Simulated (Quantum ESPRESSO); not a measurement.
**GaP (F-43m): potentials for phonons**

Wanted: the same phonon run on GaP (F-43m) at several levels.

Calculated with Quantum ESPRESSO 7.5; DFT LDA, scalar-relativistic, plane waves, PseudoDojo norm-conserving pseudopotentials.

The experiments to compare with:

“Temperature dependence of the optical phonon reflection band in GaP” (2021, arxiv:2105.06662) quotes from earlier work for GaP, zinc blende (literature value (Refs. 34, 36)): static dielectric constant (static dielectric constant (paper prints symbol eps_inf but compares …) 11.147 [Literature value printed with the symbol eps_inf, but compared with the static constant …]; Raman mode (TO at Gamma) 367.3 cm⁻¹ at 300 K; infrared mode (TO at Gamma) 366.3 ± 0.3 cm⁻¹ at 300 K.

This is a report of a sequence of runs, with most program output left out.

## Step 1: Starting point

The structure is cubic, space group F-43m (No. 216). The conventional cell has a = 5.451 Å, b = 5.451 Å, c = 5.451 Å, α = 90.00°, β = 90.00°, γ = 90.00°. Nearest to Ga lie 4 P at 2.36 Å. Nearest to P lie 4 Ga at 2.36 Å. Farther neighbours are not listed.

As a file:

```cif
data_structure
_symmetry_space_group_name_H-M 'P 1'
_symmetry_Int_Tables_number 1
_cell_length_a 3.8541
_cell_length_b 3.8541
_cell_length_c 3.8541
_cell_angle_alpha 60.000
_cell_angle_beta 60.000
_cell_angle_gamma 60.000
_cell_volume 40.48
loop_
_atom_site_label
_atom_site_type_symbol
_atom_site_fract_x
_atom_site_fract_y
_atom_site_fract_z
_atom_site_occupancy
Ga1 Ga 0.00000 0.00000 0.00000 1
P2 P 0.25000 0.25000 0.25000 1
```

## Step 2: A first look

A cheap run with smearing and empty bands tells whether the crystal has a gap, which decides between fixed occupations and smearing later on.

probe.in reads:

```
&CONTROL
  calculation = 'scf'
  prefix      = 'x'
  outdir      = './tmp'
  pseudo_dir  = './pseudo'
  tprnfor     = .true.
  tstress     = .true.
  verbosity   = 'high'
/
&SYSTEM
  ibrav       = 2
  celldm(1)   = 10.29995224
  nat         = 2
  ntyp        = 2
  ecutwfc     = 80.0
  occupations = 'smearing'
  smearing    = 'gaussian'
  degauss     = 0.01
/
&ELECTRONS
  conv_thr         = 1.0d-07
  mixing_beta      = 0.7
  electron_maxstep = 100
/
ATOMIC_SPECIES
 Ga     69.7230  Ga.upf
 P      30.9738  P.upf
ATOMIC_POSITIONS crystal
 Ga     0.000000000   0.000000000   0.000000000
 P      0.250000000   0.250000000   0.250000000
K_POINTS automatic
 6 6 6 0 0 0
```

On the command line:

```bash
$ OMP_NUM_THREADS=1 mpirun -n 8 pw.x -nk 8 -in probe.in > probe.out
```

Elapsed: 7.4 s, on 8 MPI ranks of Intel Xeon at 2.70GHz, shared host; 39 s of CPU time.

Numbers from this step:

```
volume per atom   : 20.24 Å³
pressure          : -2.907 GPa
gap on the k-mesh : 1.498 eV
```

A gap of 1.5 eV opens on this mesh, so the crystal is taken as an insulator; the start stands at -2.9 GPa.

## Step 3: Relaxing the cell and atoms

The harmonic expansion starts where the forces on the atoms vanish, and stress shifts the frequencies, so cell and atoms are relaxed with tight thresholds.

relax.in reads:

```
&CONTROL
  calculation   = 'vc-relax'
  prefix        = 'x'
  outdir        = './tmp'
  pseudo_dir    = './pseudo'
  tprnfor       = .true.
  tstress       = .true.
  forc_conv_thr = 2.0d-05
  etot_conv_thr = 1.0d-07
  nstep         = 40
/
&SYSTEM
  ibrav       = 2
  celldm(1)   = 10.29995224
  nat         = 2
  ntyp        = 2
  ecutwfc     = 80.0
  occupations = 'fixed'
  nbnd        = 11
/
&ELECTRONS
  conv_thr         = 1.0d-11
  mixing_beta      = 0.7
  electron_maxstep = 100
/
&IONS
/
&CELL
  press_conv_thr = 0.2
/
ATOMIC_SPECIES
 Ga     69.7230  Ga.upf
 P      30.9738  P.upf
ATOMIC_POSITIONS crystal
 Ga     0.000000000   0.000000000   0.000000000
 P      0.250000000   0.250000000   0.250000000
K_POINTS automatic
 10 10 10 0 0 0
```

On the command line:

```bash
$ OMP_NUM_THREADS=1 mpirun -n 8 pw.x -nk 8 -in relax.in > relax.out
```

The job ended after 50 s (8 MPI ranks).

The steps of the relaxation:

```tsv
step	energy less that of the first step (eV)	largest force (eV/Å)	pressure (GPa)	volume (Å³)
1	0.0000	0.0000	-2.93	40.48
2	-0.0088	0.0000	-1.73	39.88
3	-0.0131	0.0000	0.11	39.04
4	-0.0131	0.0000	0.00	39.09
5	-0.0131	0.0000	0.00	39.09
6	-0.0130	0.0000	-0.02	39.09
```

```tsv
conventional cell, symmetrised	before	after	change
a (Å)	5.451	5.387	-1.2 %
b (Å)	5.451	5.387	-1.2 %
c (Å)	5.451	5.387	-1.2 %
volume (Å³/atom)	20.24	19.54	-3.4 %
```

Final coordinates:

```
CELL_PARAMETERS angstrom
-2.69367 0.00000 2.69367
0.00000 2.69367 2.69367
-2.69367 2.69367 0.00000
ATOMIC_POSITIONS crystal
Ga 0.00000 0.00000 0.00000
P 0.25000 0.25000 0.25000
```

The last row of the table of steps is pw.x's closing run on a basis chosen anew for the final cell, so its energy can jump.

Read from the output:

```
volume per atom   : 19.54 Å³
pressure          : -0.02 GPa
gap on the k-mesh : 1.406 eV
```

The volume changes by -3.4 % from the cell with which this run began.

## Step 4: Ground state

The response is built on this ground state, so it is converged far tighter than an energy would need. With a gap, occupations are fixed, which also allows the response to an electric field.

scf.in reads:

```
&CONTROL
  calculation = 'scf'
  prefix      = 'x'
  outdir      = './tmp'
  pseudo_dir  = './pseudo'
  tprnfor     = .true.
  tstress     = .true.
/
&SYSTEM
  ibrav       = 2
  celldm(1)   = 10.18058648
  nat         = 2
  ntyp        = 2
  ecutwfc     = 80.0
  occupations = 'fixed'
  nbnd        = 11
/
&ELECTRONS
  conv_thr         = 1.0d-12
  mixing_beta      = 0.7
  electron_maxstep = 100
/
ATOMIC_SPECIES
 Ga     69.7230  Ga.upf
 P      30.9738  P.upf
ATOMIC_POSITIONS crystal
 Ga     0.000000000   0.000000000   0.000000000
 P      0.250000000   0.250000000   0.250000000
K_POINTS automatic
 12 12 12 0 0 0
```

On the command line:

```bash
$ OMP_NUM_THREADS=1 mpirun -n 8 pw.x -nk 8 -in scf.in > scf.out
```

Elapsed: 15 s, on 8 MPI ranks; 1.9 min of CPU time.

Read from the output:

- pressure: -0.019 GPa
- gap on the k-mesh: 1.393 eV

The cell stands at -0.019 GPa, close enough for phonons.

## Step 5: Zone-centre response

At q = 0 one unit cell holds all displacements; symmetry groups them into irreducible representations that are solved one by one. The response to a field gives ε∞ and the Born charges, which polar modes need.

ph.in reads:

```
phonons
&INPUTPH
  prefix = 'x'
  outdir = './tmp'
  fildyn = 'g.dyn'
  tr2_ph = 1.0d-18
  epsil  = .true.
/
0.000000000000 0.000000000000 0.000000000000
```

On the command line:

```bash
$ OMP_NUM_THREADS=1 mpirun -n 8 ph.x -nk 8 -in ph.in > ph.out
```

Wall time 5.4 min (8 MPI ranks).

Numbers from this step:

| Item | Value |
| --- | --- |
| miss of the charge sum rule | 0.01061 e |
| largest acoustic frequency at the zone centre before the sum rule | -2.3 cm⁻¹ |
| highest optical zone-centre mode (no LO-TO term) | 365.2 cm⁻¹ |
| lowest optical zone-centre mode | 365.2 cm⁻¹ |
| mean high-frequency dielectric constant | 10.79 |
| largest Born charge in size (third of the trace) | 2.056 e |

Born charge (rows field, columns displacement), before the sum rule (e), principal values of the symmetric part by kind of site:

```tsv
atom	atoms with these values	low	middle	high	mean
Ga1	1	2.05	2.05	2.05	2.05
P2	1	-2.06	-2.06	-2.06	-2.06
```

In full for Ga1:

```
2.05 0.00 0.00
0.00 2.05 0.00
0.00 0.00 2.05
```

High-frequency dielectric tensor:

```
10.79  0.00  0.00
 0.00 10.79  0.00
 0.00  0.00 10.79
```

The acoustic modes at Γ come out as far as 2.3 cm⁻¹ from zero, where they should vanish, a small numerical error; the Born charges miss their sum rule by 0.011 e, which is good.

## Step 6: Modes with the sum rule

A rigid shift of the crystal must cost nothing, but grids and finite bases break this; the acoustic sum rule is imposed before the matrix is diagonalised again. With Born charges the intensities follow, and the static dielectric tensor.

dynmat.in reads:

```
&INPUT
  fildyn = 'g.dyn'
  asr    = 'simple'
  fileig = 'dynmat.eig'
  lperm  = .true.
/
```

On the command line:

```bash
$ dynmat.x -in dynmat.in > dynmat.out
```

Wall time 0.64 s (1 thread).

Numbers from this step:

* mean static dielectric constant: 12.64

Unit eigenvectors of the mass-weighted matrix after the sum rule; no LO-TO term. The modes at Γ (shares of kinetic energy by element, %):

```tsv
mode	frequency (cm⁻¹)	symmetry	Ga %	P %
1	0.0	acoustic	69	31
2	0.0	acoustic	69	31
3	0.0	acoustic	69	31
4	365.2	T2	31	69
5	365.2	T2	31	69
6	365.2	T2	31	69
```

Displacements in mode 5 (365.2 cm⁻¹), the largest set to 1:
```
Ga1  0.00  0.00 -0.44
P2   0.00  0.00  1.00
```

Degenerate modes summed, no LO-TO term. Lines of the infrared spectrum (strongest = 100):

```tsv
position (cm⁻¹)	lines merged	label	IR intensity, relative
365	3	T2	100
```

Static dielectric tensor (ions relaxed, fixed cell):

```
12.64  0.00  0.00
 0.00 12.64  0.00
 0.00  0.00 12.64
```

The rule moves no optical mode by more than 0.1 cm⁻¹.

## Step 7: The LO-TO splitting (1 0 0)

A longitudinal polar mode sets up a macroscopic field that stiffens it; the term hangs on the direction from which q goes to zero.

dynmat.in reads:

```
&INPUT
  fildyn = 'g.dyn'
  asr    = 'simple'
  fileig = 'dynmat.eig'
  q(1)   = 1.0
  q(2)   = 0.0
  q(3)   = 0.0
/
```

On the command line:

```bash
$ dynmat.x -in dynmat.in > dynmat.out
```

The job ended after 0.68 s (1 thread).

Read from the output:

```yaml
highest_mode_moved_by_the_lo_to_term: 395.3 cm⁻¹
```

Zone-centre frequencies as printed; negative means imaginary. Modes:

```tsv
mode	frequency (cm⁻¹)
1	0
2	0
3	0
4	365.2
5	365.2
6	395.3
```

The field moves one mode, from 365 to 395 cm⁻¹; the others stay.

## Step 8: Relaxation, LDA, JTH PAW

Each level has its own equilibrium cell, and frequencies belong to that cell.

The potential files change with the level, under the same file names as before.

This step: DFT LDA, scalar-relativistic, plane waves, JTH PAW pseudopotentials (Quantum ESPRESSO 7.5).

Edit relax.in of step 3 so:

```diff
@@ -13,6 +13,7 @@
   ibrav       = 2
-  celldm(1)   = 10.29995224
+  celldm(1)   = 10.18058648
   nat         = 2
   ntyp        = 2
-  ecutwfc     = 80.0
+  ecutwfc     = 50.0
+  ecutrho     = 250.0
   occupations = 'fixed'
```

On the command line:

```bash
$ OMP_NUM_THREADS=1 mpirun -n 8 pw.x -nk 8 -in relax.in > relax.out
```

Wall time 19 s (8 MPI ranks).

Little changed from the start: no atom moved by 0.005 Å and no cell edge by 0.1 %.

Numbers from this step:

```yaml
volume_per_atom: 19.57 Å³
pressure: 0.003000 GPa
gap_on_the_k_mesh: 1.397 eV
```

## Step 9: Ground state, LDA, JTH PAW

Edit scf.in of step 4 so:

```diff
@@ -10,6 +10,7 @@
   ibrav       = 2
-  celldm(1)   = 10.18058648
+  celldm(1)   = 10.18496914
   nat         = 2
   ntyp        = 2
-  ecutwfc     = 80.0
+  ecutwfc     = 50.0
+  ecutrho     = 250.0
   occupations = 'fixed'
```

On the command line:

```bash
$ OMP_NUM_THREADS=1 mpirun -n 8 pw.x -nk 8 -in scf.in > scf.out
```

Wall time 8 s (8 MPI ranks); 62 s of CPU time.

Read from the output:

| Quantity | Value |
| --- | --- |
| pressure | 0.005 GPa |
| gap on the k-mesh | 1.384 eV |

## Step 10: Linear response at Γ, LDA, JTH PAW

It starts from a fresh copy of the ground state of step 9.

ph.in is that of step 5.

On the command line:

```bash
$ OMP_NUM_THREADS=1 mpirun -n 8 ph.x -nk 8 -in ph.in > ph.out
```

Run time: 82 s. Hardware: 8 MPI ranks; 11 min of CPU time.

Read from the output:

```
miss of the charge sum rule                                       : 0.01730 e
largest acoustic frequency at the zone centre before the sum rule : 0.98 cm⁻¹
highest optical zone-centre mode (no LO-TO term)                  : 365.1 cm⁻¹
lowest optical zone-centre mode                                   : 365.1 cm⁻¹
mean high-frequency dielectric constant                           : 10.75
largest Born charge in size (third of the trace)                  : 2.070 e
```

Born charge (rows field, columns displacement), before the sum rule (e), principal values of the symmetric part by kind of site:

```tsv
atom	atoms with these values	low	middle	high	mean
Ga1	1	2.05	2.05	2.05	2.05
P2	1	-2.07	-2.07	-2.07	-2.07
```

In full for P2:

```
-2.07  0.00  0.00
 0.00 -2.07  0.00
 0.00  0.00 -2.07
```

The acoustic modes at Γ come out as far as 1.0 cm⁻¹ from zero, where they should vanish, a small numerical error; the Born charges miss their sum rule by 0.017 e, which is good.

## Step 11: Zone-centre analysis, LDA, JTH PAW

dynmat.in reads:

```
&INPUT
  fildyn = 'g.dyn'
  asr    = 'simple'
  fileig = 'dynmat.eig'
  lperm  = .true.
/
```

On the command line:

```bash
$ dynmat.x -in dynmat.in > dynmat.out
```

Wall time 0.64 s (1 thread).

Numbers from this step:

- mean static dielectric constant: 12.62

Unit eigenvectors of the mass-weighted matrix after the sum rule; no LO-TO term. The modes at Γ (shares of kinetic energy by element, %):

```tsv
mode	frequency (cm⁻¹)	symmetry	Ga %	P %
1	0.0	acoustic	69	31
2	0.0	acoustic	69	31
3	0.0	acoustic	69	31
4	365.1	T2	31	69
5	365.1	T2	31	69
6	365.1	T2	31	69
```

With LDA and JTH PAW the highest optical mode lies at 365 cm⁻¹, -0.0 % from the first level, in a cell 0.1 % larger.

## Step 12: All levels side by side

Simple sum rule. Levels:

```tsv
functional	potentials	ecutwfc (Ry)	k mesh	volume (Å³/atom)	pressure (GPa)	gap (eV)	optical mode 1 (cm⁻¹)	optical mode 2 (cm⁻¹)	optical mode 3 (cm⁻¹)	mean ε∞	CPU time (s)
LDA	PseudoDojo norm-conserving	80	12x12x12	19.55	-0.02	1.393	365.2	365.2	365.2	10.79	2699
LDA	JTH PAW	50	12x12x12	19.57	0.01	1.384	365.1	365.1	365.1	10.75	702.7
```

## Step 13: Summary of results

| Property | Result |
| --- | --- |
| space group after relaxation | F-43m |
| volume per atom | 19.5 Å³ |
| gap on the k-mesh | 1.39 eV |
| highest optical zone-centre mode (no LO-TO term) | 365.2 cm⁻¹ |
| highest mode moved by the LO-TO term | 395.3 cm⁻¹ |
| mean high-frequency dielectric constant | 10.8 |
| largest Born charge in size (third of the trace) | 2.06 e |
| mean static dielectric constant | 12.6 |
| imaginary optical modes at the zone centre, first level (no q mesh in this session) | none |
| highest listed optical mode, LDA with PseudoDojo NC | 365.2 cm⁻¹ |
| highest listed optical mode, LDA with JTH PAW | 365.1 cm⁻¹ |

What this shows: Counted from their means, the levels span 0.1 % in volume and 0.0 % in the highest listed mode, with one functional throughout. Left out of this account: PBE+D3(BJ) with GBRV ultrasoft, since it is gradient-corrected and no frozen-mode check or second program bears its response out; PBE with PseudoDojo NC, since it is gradient-corrected and no frozen-mode check or second program bears its response out; Wu-Cohen GGA with GBRV ultrasoft, since it is gradient-corrected and no frozen-mode check or second program bears its response out; vdW-DF-cx with GBRV ultrasoft, since it is gradient-corrected and no frozen-mode check or second program bears its response out. What is said of the levels holds for those shown. At the LDA level the optical modes of GaP (F-43m) at the zone centre (no LO-TO term) lie at 365 cm⁻¹. Along the directions run, the highest mode that the macroscopic field moves lies at 395 cm⁻¹. Lattice motion raises the mean dielectric constant from 10.79 to 12.64. The Born charge of Ga is 2.046 e against a formal charge of +3: moving the atom carries less polarisation than a rigid ion would, as is usual in tetrahedral, largely covalent crystals. The Lyddane-Sachs-Teller relation holds: (ωLO/ωTO)² is 1.17 and ε₀/ε∞ is 1.17. These are harmonic frequencies at zero temperature: anharmonic shifts and linewidths and thermal expansion are left out.

Calculation against experiment:

| quantity | measured | LDA PseudoDojo norm-conserving, Quantum ESPRESSO | LDA JTH, Quantum ESPRESSO |
| --- | --- | --- | --- |
| static dielectric constant (mean of the tensor) | 11.147 | 12.64 (+13.4 %) | 12.62 (+13.2 %) |
| Raman mode, TO at Gamma (cm⁻¹) | 367.3 | 365 (-0.6 %) | 365 (-0.6 %) |
| infrared mode, TO at Gamma (cm⁻¹) | 366.3 | 365 (-0.3 %) | 365 (-0.3 %) |

Measured values from arxiv:2105.06662 (2021).

Verdict: The static dielectric constant is off by +13.4 % at LDA PseudoDojo norm-conserving, Quantum ESPRESSO: fair agreement. The Raman mode is off by -0.6 % at LDA PseudoDojo norm-conserving, Quantum ESPRESSO: good agreement. The infrared mode is off by -0.3 % at LDA PseudoDojo norm-conserving, Quantum ESPRESSO: good agreement. The grades are ours: good and fair within 10 and 25 % for the static dielectric constant, 3 and 7 % for the Raman mode and 3 and 7 % for the infrared mode. Zero-point motion and thermal expansion (measured at up to 300 K) are not in the computed static dielectric constant, Raman mode and infrared mode.

[Host names and launcher messages were left out of these logs when they were recorded.]

[Logs are printed without paths, hosts, clocks, repeated set-up lines and the standing remarks that a program may print on its own settings, such as how far it seeks lower states.]

[Hosts, paths, dates, database ids (printed as entryN), source tags and the programs' standing remarks are cut or masked in the printed files.]
